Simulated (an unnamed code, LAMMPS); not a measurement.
# Site preference of C in place of B in glassy 63SiO2-14B2O3-11Na2O-11CaO (mol %) (111 atoms): runs compared

At which site of glassy 63SiO2-14B2O3-11Na2O-11CaO (mol %) (111 atoms) does C in place of B cost least, and what about the site decides it?

Computed with the unnamed code: Kohn-Sham DFT, PBE, PAW (set soft_2), plane waves.

In doubt: warnings of the run leave room for a lower electronic state (in some of the runs), so energies may not be the lowest and differences between runs may mislead.

**1. The cell as built**

The cell holds 111 atoms: 22 Si, 10 B, 8 Na, 4 Ca and 67 O. Cell: a = 11.218 Å, b = 11.218 Å, c = 11.218 Å, α = 90.0°, β = 90.0°, γ = 90.0°. 111 atoms (22 Si, 10 B, 8 Na, 4 Ca, 67 O) placed at random at 2.33 g/cm³, melted at 3000 K for 20 ps at fixed volume with the Buckingham and Coulomb pair potential of Guillot and Sator (Geochim. Cosmochim. Acta 71, 1249 (2007)) with the boron terms of Wang et al. (J. Non-Cryst. Solids 498, 294 (2018)). Quenched from 3000 K to 300 K at 30 K/ps and fixed volume, held 10 ps at zero pressure.

What the set-up can't give: The quench rate of 30 K/ps far exceeds what a furnace or splat quench reaches, so expect more defects and frozen-in strain than in a real sample. The network of bonds at the start is that of the classical potential that made the cell, and needn't be the one that DFT or experiment would give. Sampling is at Γ alone, for a cell whose shortest periodic width is 11 Å.

**2. The reference run**

The reference is a single point at the end of the relaxation.

Every defect cell starts from the geometry of this run and is relaxed in the fixed cell.

Its input, with most atom lines left out:

```yaml
crystal:
  lattice:
    - [11.21768, 0.0, 0.0]
    - [0.0, 11.21768, 0.0]
    - [0.0, 0.0, 11.21768]
  atoms:
    - { symbol: Si, position: [0.23091, 0.39988, 0.93208] }
    - { symbol: Si, position: [0.55122, 0.21586, 0.99916] }
    - { symbol: Si, position: [0.53946, 0.9757, 0.42684] }
    - { symbol: Si, position: [0.6421, 0.94364, 0.66071] }
    - { symbol: Si, position: [0.3234, 0.5992, 0.0976] }
    - { symbol: Si, position: [0.02916, 0.35203, 0.38889] }
    - { symbol: Si, position: [0.35979, 0.01266, 0.98316] }
    [... atom lines 8 to 111 left out ...]
kpoints:
  mp_grid: { grid: [1, 1, 1] }
hamiltonian:
  xc: pbe
scf:
  occupations: { method: gaussian, width: 0.025 }
output:
  forces: true
  stress: true
  populations: intrinsic
  dos:
    method: { smearing: { sigma: 0.15 } }
    de: 0.1
    projected: { site_lists: { B: [B], Ca: [Ca], Na: [Na], O: [O], Si: [Si] } }
  eigenvalues: true
  write_density: true
  write_potential: true
  volumetric_format: npy
  elf: true
```

```
free energy per atom   : -656.2319 eV/atom
r.m.s. force component : 0.00907 eV/Å
pressure               : 0.898 GPa
```

Filled and empty levels are parted by 3.93 eV (at Γ alone); a semilocal functional tends to put such gaps too low. In a disordered cell it changes from sample to sample, and tail or defect levels can set it.

**3. The runs**

Each row is one run, on 4 threads of Arm Neoverse V1, shared host. The free energy is the program's total, comparable only between runs with the same functional, potentials and atoms.

```
                                 run  atoms    outcome  ionic steps, all passes  free energy (eV)     time  host memory (GiB)
           Single point at the start    111  converged                        -        -72831.975     16 s                1.9
                          Relaxation    111  converged                       22        -72841.737  4.8 min                1.9
Single point at the relaxed geometry    111  converged                        -        -72841.737     28 s                2.0
          C on a site of B, site B29    111  converged                       16        -72931.069   11 min                3.3
          C on a site of B, site B32    111  converged                       21        -72929.775   17 min                3.3
          C on a site of B, site B28    111  converged                       14        -72930.305   10 min                3.3
          C on a site of B, site B27    111  converged                       18        -72931.087   12 min                3.3
```

In some runs the program notes that starting moments were not kept. Further notices: earlier solves read negative; negative dielectric reading.

The surroundings of site B27, the cheapest one, after relaxation, nearest first, numbered as they follow in the input and with coordinates relative to it.

```
atom      x      y      z  distance (Å)  bonds  moment (μB)
 C27   0.06  -0.02  -0.11          0.13      3         0.21
O107  -0.63  -1.12  -0.19          1.30      4         0.09
 O49   0.87   0.01   1.08          1.39      4         0.03
 O84  -0.68   1.18  -0.31          1.40      3         0.06
 Si6   0.67   1.00   2.41          2.70      4         0.00
Na33  -2.10   0.26  -1.89          2.84      7         0.00
Si12  -0.48   2.67  -1.08          2.92      4         0.00
 O73   2.51   0.46  -1.66          3.04      3         0.02
Na35   0.94  -2.06   2.21          3.17      6         0.00
 O55  -0.87   1.02   2.88          3.17      2         0.00
```

The column of bonds counts only the pairs O-Si within 2.08 Å, O-B within 1.83 Å, O-Na within 3.09 Å, O-Ca within 3.22 Å, O-C within 1.73 Å; other neighbours, such as metal atoms beside each other in a compound, aren't counted, and periodic images can show an atom twice.

**4. The sites compared**

All these cells hold the same atoms, so their energies can be compared with no chemical potential.

```
site  neighbours  mean distance (Å)  atoms within 6 Å  energy over the best site (eV)  before relaxation (eV)  gain on relaxing (eV)  moment (μB)
 B27          O3               1.39                64                            0.00                    0.00                   0.67          1.0
 B29          O3               1.38                75                            0.02                    0.11                   0.76          1.0
 B28          O4               1.48                66                            0.78                    1.71                   1.60          1.0
 B32          O4               1.50                76                            1.31                    1.95                   1.31          1.0
```

**5. Findings**

The cheapest site is B27 (3 neighbours, O3); the dearest, B32 (4 neighbours, O4), costs 1.3 eV more. B29 lies within 0.02 eV of the cheapest, a tie at this tolerance. By coordination the energies over the best site are 0.00 to 0.02 eV with 3 neighbours and 0.78 to 1.31 eV with 4 neighbours. Relaxation gains 0.67 to 1.6 eV and leaves the best site the same.

Caveats: Defects are neutral and interact with their images. The reference ran with gaussian smearing of 0.025 eV, but 4 of the 4 defect cells with fermi-dirac smearing of 0.025 eV, spin polarised. In a disordered cell the relaxation can also rearrange atoms far from the site. In the spin-polarised runs the search for a state of lower energy was switched off. Only 4 of the 10 B sites were tried; unless symmetry makes the others alike to these, a cheaper one may exist. A local or semilocal functional tends to spread out the unpaired spin of such defects.

The DFT runs together took 56 min of wall time.

[Logs are printed without paths, hosts, clocks, repeated set-up lines and the standing remarks that a program may print on its own settings, such as how far it seeks lower states.]

[Hosts, paths, dates, database ids (printed as entryN), source tags and the programs' standing remarks are cut or masked in the printed files.]
